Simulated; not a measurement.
**The substitutional impurity Bi_Si in SiC (P6_3mc) at charge 0**

One charge state (0) of a substitutional impurity in SiC (P6_3mc), run in a cell of 108 host atoms with 1 Si taken out and 1 Bi put in.

Main program and level: unnamed code; plane-wave PAW DFT, r2SCAN; relaxation and single points of a defect supercell.

## 1. The starting structure

The cell holds 108 atoms: 53 Si, 54 C and 1 Bi. Its edges and angles: a = 9.236 Å, b = 9.236 Å, c = 15.108 Å, α = 90.0°, β = 90.0°, γ = 120.0°. It derives from SiC (space group P6_3mc). Nearest the centre at fractional (0.667, 0.667, 0.500): Bi101 at 0.00 Å, C71 at 1.89 Å, C107 at 1.89 Å, C59 at 1.89 Å, C104 at 1.89 Å, Si77 at 3.08 Å, Si53 at 3.08 Å, Si5 at 3.08 Å.

The host's dielectric constants go in as inputs: (7.09, 7.09, 7.35) for the electrons alone, (10.43, 10.43, 10.95) with the ions, computed on the host (DFPT, PBEsol, on the r2SCAN cell), and a cell off the functional's own equilibrium shifts the ionic part.

The cell's shortest repeat is 9.2 Å.

Spin is on, and the cell's moment is fixed at 1 μB.

## 2. Relaxing the atoms, r2SCAN

Random displacements of about 0.05 Å break the site symmetry at the start, so that the relaxation can reach a distorted minimum if there is one. Forces are taken at one point at (¼, ¼, ¼). The electron count is odd, so at least one spin is unpaired; this run locks the moment at 1 μB.

q0_M1.relax/input.yaml

```yaml
crystal:
  lattice:
    - [9.23599493, 0.0, 0.0]
    - [-4.61799746, 7.99860624, 0.0]
    - [0.0, 0.0, 15.1078644]
  atoms:
    - { symbol: Si, position: [0.11111111, 0.22222222, 0.8329854] }
    - { symbol: Si, position: [0.22222222, 0.11111111, 0.3329854] }
[... 2 atom lines left out ...]
    - { symbol: Si, position: [0.0, 0.0, 0.49972248] }
[... 2 atom lines left out ...]
    - { symbol: C, position: [0.0, 0.0, 0.37436694] }
[... 2 atom lines left out ...]
    - { symbol: C, position: [0.22222222, 0.11111111, 0.54152848] }
[... 2 atom lines left out ...]
    - { symbol: Si, position: [0.22222222, 0.44444444, 0.3329854] }
    - { symbol: Si, position: [0.22222222, 0.44444444, 0.66650102] }
[... 7 atom lines left out ...]
    - { symbol: C, position: [0.22222222, 0.44444444, 0.54152848] }
[... 5 atom lines left out ...]
    - { symbol: Si, position: [0.0, 0.66666667, 0.49972248] }
[... 2 atom lines left out ...]
    - { symbol: C, position: [0.0, 0.66666667, 0.37436694] }
    - { symbol: C, position: [0.11111111, 0.88888889, 0.70799668] }
[... 1 atom line left out ...]
    - { symbol: C, position: [0.22222222, 0.77777778, 0.54152848] }
[... 5 atom lines left out ...]
    - { symbol: Si, position: [0.33333333, 0.0, 0.49972248] }
[... 3 atom lines left out ...]
    - { symbol: C, position: [0.44444444, 0.22222222, 0.70799668] }
[... 1 atom line left out ...]
    - { symbol: C, position: [0.55555556, 0.11111111, 0.54152848] }
[... 2 atom lines left out ...]
    - { symbol: Si, position: [0.55555556, 0.44444444, 0.3329854] }
    - { symbol: Si, position: [0.55555556, 0.44444444, 0.66650102] }
[... 1 atom line left out ...]
    - { symbol: Si, position: [0.33333333, 0.33333333, 0.49972248] }
[... 2 atom lines left out ...]
    - { symbol: C, position: [0.33333333, 0.33333333, 0.37436694] }
    - { symbol: C, position: [0.44444444, 0.55555556, 0.70799668] }
    - { symbol: C, position: [0.55555556, 0.44444444, 0.20799668] }
    - { symbol: C, position: [0.55555556, 0.44444444, 0.54152848] }
[... 2 atom lines left out ...]
    - { symbol: Si, position: [0.55555556, 0.77777778, 0.3329854] }
    - { symbol: Si, position: [0.55555556, 0.77777778, 0.66650102] }
[... 1 atom line left out ...]
    - { symbol: Si, position: [0.33333333, 0.66666667, 0.49972248] }
[... 2 atom lines left out ...]
    - { symbol: C, position: [0.33333333, 0.66666667, 0.37436694] }
    - { symbol: C, position: [0.44444444, 0.88888889, 0.70799668] }
    - { symbol: C, position: [0.55555556, 0.77777778, 0.20799668] }
    - { symbol: C, position: [0.55555556, 0.77777778, 0.54152848] }
[... 2 atom lines left out ...]
    - { symbol: Si, position: [0.88888889, 0.11111111, 0.3329854] }
    - { symbol: Si, position: [0.88888889, 0.11111111, 0.66650102] }
[... 1 atom line left out ...]
    - { symbol: Si, position: [0.66666667, 0.0, 0.49972248] }
[... 2 atom lines left out ...]
    - { symbol: C, position: [0.66666667, 0.0, 0.37436694] }
[... 2 atom lines left out ...]
    - { symbol: C, position: [0.88888889, 0.11111111, 0.54152848] }
[... 2 atom lines left out ...]
    - { symbol: Si, position: [0.88888889, 0.44444444, 0.3329854] }
    - { symbol: Si, position: [0.88888889, 0.44444444, 0.66650102] }
[... 1 atom line left out ...]
    - { symbol: Si, position: [0.66666667, 0.33333333, 0.49972248] }
[... 2 atom lines left out ...]
    - { symbol: C, position: [0.66666667, 0.33333333, 0.37436694] }
    - { symbol: C, position: [0.77777778, 0.55555556, 0.70799668] }
[... 1 atom line left out ...]
    - { symbol: C, position: [0.88888889, 0.44444444, 0.54152848] }
[... 2 atom lines left out ...]
    - { symbol: Si, position: [0.88888889, 0.77777778, 0.3329854] }
    - { symbol: Si, position: [0.88888889, 0.77777778, 0.66650102] }
[... 1 atom line left out ...]
    - { symbol: Bi, position: [0.66666667, 0.66666667, 0.49972248] }
[... 2 atom lines left out ...]
    - { symbol: C, position: [0.66666667, 0.66666667, 0.37436694] }
    - { symbol: C, position: [0.77777778, 0.88888889, 0.70799668] }
    - { symbol: C, position: [0.88888889, 0.77777778, 0.20799668] }
    - { symbol: C, position: [0.88888889, 0.77777778, 0.54152848] }
    - { symbol: C, position: [0.77777778, 0.88888889, 0.04152848] }
  host:
    repeats: [3, 3, 1]
    atoms:
      - { symbol: Si, position: [0.33333333, 0.66666667, 0.8329854] }
      - { symbol: Si, position: [0.66666667, 0.33333333, 0.3329854] }
      # ... 10 more atoms of the perfect host
basis:
  ecutwfc: 500
  xc_grid: 2
hamiltonian:
  xc: r2scan
  pseudopotentials: { kind: paw, paw: { folder: soft_1 } }
kpoints:
  mp_grid: { grid: [1, 1, 1], shift: [0.25, 0.25, 0.25] }
magnetization:
  spin_polarized: true
  initial_magnetization: 1
  spin_locking: { lock_magnetization: hard }
scf:
  occupations: { method: fixed }
  max_iter: 80
output:
  forces: true
  charged_corrections:
    epsilon: [7.09, 7.09, 7.35]
    static_epsilon: [10.43, 10.43, 10.95]
    defect_position: [0.666667, 0.666667, 0.499722]
relax:
  f_tol: 0.02
  max_steps: 80
  random_displacement: { amplitude: 0.05, seed: 598 }
checkpoint:
  write: "../q0_M1.relax.run"
  compress: false
  write_wavefunctions: true
  write_every: 100000
```

Command:

```console
dft run input.yaml --threads 4 --pin off --max-ram 15073MiB --backend cpu --events-out ev --progress --plain --runs-dir out
```

Numbers of over 12 decimals in the logs are rounded to 6 here.

Log:

```text
[... repeated set-up lines and file paths are left out, and long positions are rounded to six places ...]
Warning: This run holds its total moment fixed (magnetization.spin_locking.lock_magnetization: hard) and mixes its density by anderson or broyden (scf.mixing.algorithm, typed or taken by auto). [...]
Engine: dft, aarch64-unknown-linux-gnu
Pseudopotentials: kind: paw
Pseudopotential: Si, paw, valence charge 4, recommended cutoff 500 eV (meta_gga), soft_1/Si.paw
Pseudopotential: C, paw, valence charge 4, recommended cutoff 500 eV (meta_gga), soft_1/C.paw
Pseudopotential: Bi, paw, valence charge 15, recommended cutoff 500 eV (meta_gga), soft_1/Bi.paw
Functional definition: r2SCAN
  parameter k0 = 0.174
  parameter k1 = 0.065
  parameter a1 = 4.9479
  exchange = r2scan_x(k0 = k0, k1 = k1, a1 = a1)
  correlation = r2scan_c
Crystal: 108 atoms, lattice volume = 1116.095 Å³
Basis set: ecut = 500 eV, 28399 PW (Γ), exchange–correlation on 144×144×240 points (8 copies of the dense FFT grid, shifted against one another)
Bands: 330, of which v1, the nominal top of the filled ones, is band 222 counted from 1 (221 counted from 0)
Symmetry: 1 space group operations
k-points: 1
Non-local potential: Si, projectors of the file, l = 0: 2, l = 1: 2, l = 2: 1
Non-local potential: C, projectors of the file, l = 0: 2, l = 1: 2, l = 2: 1
Non-local potential: Bi, projectors of the file, l = 0: 2, l = 1: 2, l = 2: 2, l = 3: 1
PAW form: soft (Blöchl's): semilocal exchange-correlation on the pseudo side does not see the compensation charge
PAW frozen core: Si, regenerated for the run's functional (the file was generated under x = pbe(κ = 0.804, μ = 0.219515), c = pbe(β = 0.066725))
PAW frozen core: C, regenerated for the run's functional (the file was generated under x = pbe(κ = 0.804, μ = 0.219515), c = pbe(β = 0.066725))
PAW frozen core: Bi, regenerated for the run's functional (the file was generated under x = pbe(κ = 0.804, μ = 0.219515), c = pbe(β = 0.066725))
PAW one-centre angular grid: Si, 302 points (default); XC on 160 Gauss nodes
PAW one-centre angular grid: C, 302 points (default); XC on 219 of its mesh's 2255 points in the sphere
PAW one-centre angular grid: Bi, 590 points (default); XC on 160 Gauss nodes
Initial density: superposition of atomic densities (chi_scale 0.1, normalization cell)
Starting moments: Σ|m| = 1 μB on 108 of 108 sites
Initial wavefunctions: pseudopotential atomic-orbital guess
Functional: x = r2scan, c = r2scan; τ floored in thin density (d = 2e-4 eV/Å³)
SCF iter   1: F=—  HF=-59970.061765 eV  |F-HF|=—  |Δ(HF+E_count)|=         —  Δρ=7.26e-2 (↑7.20e-2 ↓7.26e-2)  dr2=2.89e2  dr2_τ=7.60e0  dr2_m=3.58e-3  M=1.000 μB ∫|m|=1.001 μB  β_m=1.20  ethr=3.10e-3  ⟨swp⟩=5.0  Hψ=2244  notcnv=0  defer=208
preconditioner: auto → Resta (q_TF=auto, 2.339 Å⁻¹)  ε∞=3.8  [insulator: Δε(μ)=0.029 eV  Ē_g=13.783 eV  n_scr=244 (ndim 8)  ℏωp=23.1 eV  f_vac=0.000  ε∞_Penn≈3.8]
spin=Collinear: Resta preconditioning applied to the charge; magnetization (m = ρ↑ − ρ↓) channel mixes plain (no charge-response kernel on spin).
SCF iter   2: F=—  HF=-59912.677962 eV  |F-HF|=—  |Δ(HF+E_count)|=    5.74e1  Δρ=4.20e-2 (↑4.20e-2 ↓4.20e-2)  dr2=9.45e1  dr2_τ=3.93e-1  dr2_m=3.44e-4  M=1.000 μB ∫|m|=1.091 μB  β_m=1.20  ethr=3.10e-3  ⟨swp⟩=3.0  Hψ=1123  notcnv=0  defer=212  κ⁻¹=1.0e0(r=1)
SCF iter   3: F=—  HF=-59894.836197 eV  |F-HF|=—  |Δ(HF+E_count)|=    1.78e1  Δρ=1.57e-2 (↑1.57e-2 ↓1.57e-2)  dr2=7.75e0  dr2_τ=3.48e-2  dr2_m=1.20e-4  M=1.000 μB ∫|m|=1.171 μB  β_m=1.20  ethr=3.10e-3  ⟨swp⟩=3.0  Hψ=1016  notcnv=0  defer=212  κ⁻¹=6.2e-2(r=2)
SCF iter   4: F=—  HF=-59895.554934 eV  |F-HF|=—  |Δ(HF+E_count)|=   7.19e-1  Δρ=1.04e-2 (↑1.04e-2 ↓1.04e-2)  dr2=2.73e0  dr2_τ=1.49e-2  dr2_m=4.22e-5  M=1.000 μB ∫|m|=1.161 μB  β_m=1.20  ethr=1.75e-3  ⟨swp⟩=3.0  Hψ=949  notcnv=0  defer=212  κ⁻¹=3.4e-3(r=3)
SCF iter   5: F=—  HF=-59896.007768 eV  |F-HF|=—  |Δ(HF+E_count)|=   4.53e-1  Δρ=1.13e-3 (↑1.13e-3 ↓1.09e-3)  dr2=4.18e-2  dr2_τ=8.82e-4  dr2_m=1.26e-4  M=1.000 μB ∫|m|=1.139 μB  β_m=1.20  ethr=6.17e-4  ⟨swp⟩=3.0  Hψ=900  notcnv=0  defer=212  κ⁻¹=9.0e-5(r=4)
SCF iter   6: F=—  HF=-59896.013044 eV  |F-HF|=—  |Δ(HF+E_count)|=   5.28e-3  Δρ=6.84e-4 (↑6.45e-4 ↓6.84e-4)  dr2=1.36e-2  dr2_τ=1.39e-4  dr2_m=3.44e-5  M=1.000 μB ∫|m|=1.143 μB  β_m=1.20  ethr=9.43e-6  ⟨swp⟩=2.5  Hψ=837  notcnv=0  defer=213  κ⁻¹=3.8e-5(r=5)
SCF iter   7: F=—  HF=-59896.014836 eV  |F-HF|=—  |Δ(HF+E_count)|=   1.79e-3  Δρ=4.10e-4 (↑4.10e-4 ↓4.10e-4)  dr2=4.73e-3  dr2_τ=2.65e-5  dr2_m=1.97e-6  M=1.000 μB ∫|m|=1.144 μB  β_m=1.20  ethr=3.06e-6  ⟨swp⟩=3.0  Hψ=899  notcnv=0  defer=213  κ⁻¹=8.8e-6(r=6)
SCF iter   8: F=—  HF=-59896.015896 eV  |F-HF|=—  |Δ(HF+E_count)|=   1.06e-3  Δρ=1.18e-4 (↑1.11e-4 ↓1.18e-4)  dr2=4.35e-4  dr2_τ=4.99e-6  dr2_m=3.80e-6  M=1.000 μB ∫|m|=1.142 μB  β_m=1.20  ethr=1.07e-6  ⟨swp⟩=2.5  Hψ=1102  notcnv=0  defer=213  κ⁻¹=2.2e-6(r=7)
SCF iter   9: F=—  HF=-59896.016081 eV  |F-HF|=—  |Δ(HF+E_count)|=   1.85e-4  Δρ=5.20e-5 (↑5.20e-5 ↓5.17e-5)  dr2=1.13e-4  dr2_τ=4.86e-7  dr2_m=1.76e-7  M=1.000 μB ∫|m|=1.142 μB  β_m=1.20  ethr=9.82e-8  ⟨swp⟩=2.5  Hψ=905  notcnv=0  defer=213  κ⁻¹=4.8e-7(r=8)
SCF iter  10: F=—  HF=-59896.016088 eV  |F-HF|=—  |Δ(HF+E_count)|=   7.71e-6  Δρ=1.89e-5 (↑1.89e-5 ↓1.85e-5)  dr2=1.49e-5  dr2_τ=6.86e-8  dr2_m=1.77e-7  M=1.000 μB ∫|m|=1.142 μB  β_m=1.20  ethr=2.55e-8  ⟨swp⟩=2.0  Hψ=895  notcnv=0  defer=213  κ⁻¹=8.4e-8(r=8)
SCF iter  11: F=-59896.016085 eV  HF=-59896.016087 eV  |F-HF|=1.42e-6  |Δ(HF+E_count)|=   1.90e-6  Δρ=1.16e-5 (↑1.15e-5 ↓1.16e-5)  dr2=4.79e-6  dr2_τ=2.66e-8  dr2_m=2.46e-8  M=1.000 μB ∫|m|=1.142 μB  ethr=2.26e-9  ⟨swp⟩=3.5  Hψ=1545  notcnv=0
SCF 1 converged in 11 iterations: F = -59896.016085 eV  dr2 = 4.79e-6
  greatest PAW one-centre occupation: 0.988 electrons in one spin orbital (limit 2), on the Bi atom at site 100 (counted from 0), in its partial waves of l = 2
relax step   1: F+E_penalty+E_count = -59896.01608511 eV  Δ(F+E_penalty+E_count) = +0.000e0 eV  max|allowed force component| = 8.836e0 eV/Å  Δτ_max = 0.0000 Å  (11 SCF iters, dr2 threshold 1.00e-5 eV, accepted)
[... the SCF cycles and remarks between the steps are left out from here to the last step ...]
relax step   2: F+E_penalty+E_count = -59902.31581861 eV  Δ(F+E_penalty+E_count) = -6.300e0 eV  max|allowed force component| = 1.567e0 eV/Å  Δτ_max = 0.1939 Å  (8 SCF iters, dr2 threshold 1.00e-4 eV, accepted)
relax step   3: F+E_penalty+E_count = -59903.42451210 eV  Δ(F+E_penalty+E_count) = -1.109e0 eV  max|allowed force component| = 2.523e-1 eV/Å  Δτ_max = 0.0657 Å  (7 SCF iters, dr2 threshold 1.00e-4 eV, accepted)
relax step   4: F+E_penalty+E_count = -59903.43815755 eV  Δ(F+E_penalty+E_count) = -1.365e-2 eV  max|allowed force component| = 5.067e-2 eV/Å  Δτ_max = 0.0167 Å  (7 SCF iters, dr2 threshold 3.98e-6 eV, accepted)
SCF iter   1: F=—  HF=-59903.439059 eV  |F-HF|=—  |Δ(HF+E_count)|=         —  Δρ=1.20e-4 (↑1.20e-4 ↓1.17e-4)  dr2=7.05e-4  dr2_τ=2.17e-4  dr2_m=2.36e-6  M=1.000 μB ∫|m|=1.145 μB  β_m=1.20  ethr=1.45e-6  ⟨swp⟩=5.0  Hψ=1260  notcnv=0  defer=213
SCF iter   2: F=—  HF=-59903.439409 eV  |F-HF|=—  |Δ(HF+E_count)|=   3.50e-4  Δρ=8.61e-5 (↑8.61e-5 ↓8.52e-5)  dr2=3.55e-4  dr2_τ=5.60e-7  dr2_m=3.45e-7  M=1.000 μB ∫|m|=1.145 μB  β_m=1.20  ethr=1.59e-7  ⟨swp⟩=2.0  Hψ=1005  notcnv=0  defer=213  κ⁻¹=1.0e0(r=1)
SCF iter   3: F=—  HF=-59903.439364 eV  |F-HF|=—  |Δ(HF+E_count)|=   4.44e-5  Δρ=4.27e-5 (↑4.27e-5 ↓4.27e-5)  dr2=8.46e-5  dr2_τ=1.79e-7  dr2_m=1.88e-8  M=1.000 μB ∫|m|=1.145 μB  β_m=1.20  ethr=8.01e-8  ⟨swp⟩=2.0  Hψ=776  notcnv=0  defer=211  κ⁻¹=2.4e-1(r=2)
SCF iter   4: F=—  HF=-59903.438882 eV  |F-HF|=—  |Δ(HF+E_count)|=   4.83e-4  Δρ=1.55e-5 (↑1.46e-5 ↓1.55e-5)  dr2=9.97e-6  dr2_τ=3.28e-8  dr2_m=5.97e-8  M=1.000 μB ∫|m|=1.145 μB  β_m=1.20  ethr=1.91e-8  ⟨swp⟩=2.0  Hψ=897  notcnv=0  defer=206  κ⁻¹=1.6e-2(r=3)
SCF iter   5: F=—  HF=-59903.438883 eV  |F-HF|=—  |Δ(HF+E_count)|=   1.03e-6  Δρ=7.82e-6 (↑7.79e-6 ↓7.82e-6)  dr2=2.37e-6  dr2_τ=8.24e-9  dr2_m=2.85e-9  M=1.000 μB ∫|m|=1.145 μB  β_m=1.20  ethr=2.25e-9  ⟨swp⟩=2.0  Hψ=779  notcnv=0  defer=206  κ⁻¹=2.0e-3(r=4)
SCF iter   6: F=—  HF=-59903.438883 eV  |F-HF|=—  |Δ(HF+E_count)|=   3.86e-7  Δρ=3.22e-6 (↑3.21e-6 ↓3.22e-6)  dr2=3.67e-7  dr2_τ=1.69e-9  dr2_m=4.96e-9  M=1.000 μB ∫|m|=1.145 μB  β_m=1.20  ethr=5.36e-10  ⟨swp⟩=2.0  Hψ=895  notcnv=0  defer=206  κ⁻¹=3.7e-4(r=5)
SCF iter   7: F=—  HF=-59903.438883 eV  |F-HF|=—  |Δ(HF+E_count)|=   7.25e-8  Δρ=1.92e-6 (↑1.92e-6 ↓1.92e-6)  dr2=1.33e-7  dr2_τ=5.58e-10  dr2_m=1.06e-9  M=1.000 μB ∫|m|=1.145 μB  β_m=1.20  ethr=2.26e-11  ⟨swp⟩=4.0  Hψ=1718  notcnv=0  κ⁻¹=1.4e-4(r=6)
SCF iter   8: F=—  HF=-59903.438883 eV  |F-HF|=—  |Δ(HF+E_count)|=   4.26e-8  Δρ=5.92e-7 (↑5.39e-7 ↓5.92e-7)  dr2=1.97e-8  dr2_τ=6.54e-11  dr2_m=6.15e-10  M=1.000 μB ∫|m|=1.145 μB  β_m=1.20  ethr=2.26e-11  ⟨swp⟩=3.5  Hψ=1555  notcnv=0  κ⁻¹=1.6e-5(r=7)
SCF iter   9: F=-59903.438883 eV  HF=-59903.438883 eV  |F-HF|=1.16e-10  |Δ(HF+E_count)|=  1.60e-10  Δρ=3.66e-7 (↑3.59e-7 ↓3.66e-7)  dr2=5.54e-9  dr2_τ=2.13e-11  dr2_m=7.67e-11  M=1.000 μB ∫|m|=1.145 μB  ethr=4.45e-12  ⟨swp⟩=3.0  Hψ=1134  notcnv=0
SCF 5 converged in 9 iterations: F = -59903.438883 eV  dr2 = 5.54e-9
relax step   5: F+E_penalty+E_count = -59903.43888304 eV  Δ(F+E_penalty+E_count) = -7.255e-4 eV  max|allowed force component| = 1.365e-2 eV/Å  Δτ_max = 0.0049 Å  (9 SCF iters, accepted)
NSCF: frozen V_eff on 1 k-points
the band table was solved once a step of the walk had ended and its energy, with any forces and stress, was formed, with the checks that follow a solve (3497 applications of the Hamiltonian). They found nothing against the state; [...]
iter 1 solved again at ethr=1.26e-12 eV; its pass at ethr=3.10e-3 eV (dr2=5.56e-9 eV) is discarded
SCF iter   1: F=—  HF=-59903.438883 eV  |F-HF|=—  |Δ(HF+E_count)|=         —  Δρ=3.66e-7 (↑3.59e-7 ↓3.66e-7)  dr2=5.52e-9  dr2_τ=2.14e-11  dr2_m=7.63e-11  M=1.000 μB ∫|m|=1.145 μB  β_m=1.20  ethr=1.26e-12  ⟨swp⟩=2.0  Hψ=2133  notcnv=0
SCF iter   2: F=-59903.438883 eV  HF=-59903.438883 eV  |F-HF|=6.98e-10  |Δ(HF+E_count)|=  4.66e-10  Δρ=2.72e-7 (↑2.62e-7 ↓2.72e-7)  dr2=2.67e-9  dr2_τ=1.14e-11  dr2_m=7.49e-12  M=1.000 μB ∫|m|=1.145 μB  ethr=1.25e-12  ⟨swp⟩=2.0  Hψ=1099  notcnv=0
SCF 6 converged in 2 iterations: F = -59903.438883 eV  dr2 = 2.67e-9
NSCF: frozen V_eff on 1 k-points
the band table was solved once a step of the walk had ended and its energy, with any forces and stress, was formed, with the checks that follow a solve (2116 applications of the Hamiltonian). They found nothing against the state; [...]
SCF converged after 2 iterations
Stability not checked: this state was not tested for a lower state beside it, because the mixer in use, unlike msr1, does not test its closes by its own steps (another_mixer; see scf.mixing.algorithm and scf.lower_state_search)
Magnetization: 1.0000 μB (222.0000 up, 221.0000 down)
Absolute magnetization: 1.1494 μB (∫|ρ↑−ρ↓|, with the PAW one-centre terms)
Spin contamination: 0.0008 ħ² per cell (⟨S²⟩ above its minimum at these occupations)
Per-site moments (μB) at R_I (Å): [(0.00138719, 0.775605), (0.00237275, 0.776047), (0.00404739, 0.774574), [... 105 left out ...]
Free energy (F): -59903.438883 eV
Harris-Foulkes:  -59903.438883 eV  (|F-HF|=6.98e-10)
Internal energy: -59903.438883 eV  (E = F + TS)
E sigma→0 (E₀):  -59903.438883 eV
Fermi energy:    12.350585 (↑ 12.350585, ↓ 9.359361) eV
--- Per-component energies (eV) ---
  E_band       = 1325.121635
  E_kinetic    = 7443.456114
  E_local      = -6735.541152  (includes V_loc(G=0)·N_el)
  E_nonlocal   = 2773.764749
  E_hartree    = 2406.985887
  E_xc         = -5570.303869
  E_vxc        = -6458.716862  (∫ρ·V_xc dr)
  E_paw        = -43650.641223  (= ΣΔE_a)
  E_vpaw       = -815.015353  (= ΣTr[D̂ρ^β])
  E_aug_tail   = 0.000917  (compensation charges beyond the density's cutoff)
  E_vtau       = 303.201525  (kinetic-family band-sum trace: ∫τ·v_τ [+ j·A + Jᵃ·Aᵃ] dr)
  E_ewald      = -16566.646924
  E_core_change = -4.513382  (= ΣΔE_core)
  E_smearing   = -0.000000  (= −TS)
  E_closure    = -0.000000  (closes the sum)
  Σ components = -59903.438883   (vs F -59903.438883, Δ=0.00e0)
--- Forces (eV/Å), atoms counted from 1 ---
  atom   1  Si     0.00079716     0.00020302    -0.00134316
  atom   2  Si     0.00300790    -0.00032329     0.00205856
  [... 2 atoms left out ...]
  atom   5  Si    -0.00463992    -0.00305129    -0.00224156
  [... 47 atoms left out ...]
  atom  53  Si    -0.00246156     0.00258957    -0.00486033
  [... 5 atoms left out ...]
  atom  59  C     -0.00131601     0.00868076    -0.00305904
  [... 5 atoms left out ...]
  atom  65  Si    -0.00376677     0.00482569    -0.00505402
  [... 5 atoms left out ...]
  atom  71  C     -0.00062508     0.00305720    -0.00109648
  [... 5 atoms left out ...]
  atom  77  Si    -0.00375541    -0.00450032    -0.00604452
  [... 11 atoms left out ...]
  atom  89  Si     0.00531424    -0.00380831    -0.00656609
  [... 11 atoms left out ...]
  atom 101  Bi     0.00401560    -0.00078770    -0.01409284
  [... 2 atoms left out ...]
  atom 104  C      0.00157711     0.00357231    -0.00411095
  [... 2 atoms left out ...]
  atom 107  C     -0.01112488    -0.00275906    -0.00411696
  [... 1 atom left out ...]
  max |Σ_I F_I| component: 4.79e-2 eV/Å
--- Band table (eV) ---
  k-point 0 ↑: bands = ["-14.0617", "-14.0469", "-14.0462", "-13.8730", [... 322 left out ...] "18.3517", "18.3675", "18.4151", "18.4327"]
  k-point 0 ↓: bands = ["-14.0595", "-14.0436", "-14.0401", "-13.8680", [... 322 left out ...] "18.3705", "18.3851", "18.4345", "18.4541"]
--- Relaxed structure (5 steps of the walk, 5 accepted, 0 SCFs on fresh bases) ---
  F+E_penalty+E_count = -59903.43888304 eV   max|allowed force component| = 1.365e-2 eV/Å
  atoms:
    - { symbol: Si, position: [0.111853, 0.220743, 0.832978] }
    - { symbol: Si, position: [0.221738, 0.111925, 0.331944] }
    [... 2 atoms left out ...]
    - { symbol: Si, position: [0.005385, 0.006635, 0.499390] }
    [... 47 atoms left out ...]
    - { symbol: Si, position: [0.326517, 0.327792, 0.499422] }
    [... 5 atoms left out ...]
    - { symbol: C, position: [0.539390, 0.414830, 0.547592] }
    [... 5 atoms left out ...]
    - { symbol: Si, position: [0.327761, 0.666995, 0.499676] }
    [... 5 atoms left out ...]
    - { symbol: C, position: [0.542308, 0.791094, 0.547462] }
    [... 5 atoms left out ...]
    - { symbol: Si, position: [0.666310, 0.005649, 0.499697] }
    [... 11 atoms left out ...]
    - { symbol: Si, position: [0.665390, 0.327000, 0.499885] }
    [... 11 atoms left out ...]
    - { symbol: Bi, position: [0.666727, 0.666109, 0.499297] }
    [... 2 atoms left out ...]
    - { symbol: C, position: [0.665791, 0.667977, 0.357656] }
    [... 2 atoms left out ...]
    - { symbol: C, position: [0.918044, 0.793583, 0.547516] }
    [... 1 atom left out ...]
```

It took 7.6 min on 4 threads of Arm Neoverse V1, shared host; peak memory 5.4 GiB.

[end of part 1 of 2]

[Logs are printed without paths, hosts, clocks, repeated set-up lines and the standing remarks that a program may print on its own settings, such as how far it seeks lower states.]

[Hosts, paths, dates, database ids (printed as entryN), source tags and the programs' standing remarks are cut or masked in the printed files.]

[A defect's name tells the site on which it was built; relaxed atoms can leave that site.]

[For some hosts the program warned that the k-mesh of the response run may be too coarse for force constants and the static dielectric constant; such warnings are not shown here.]
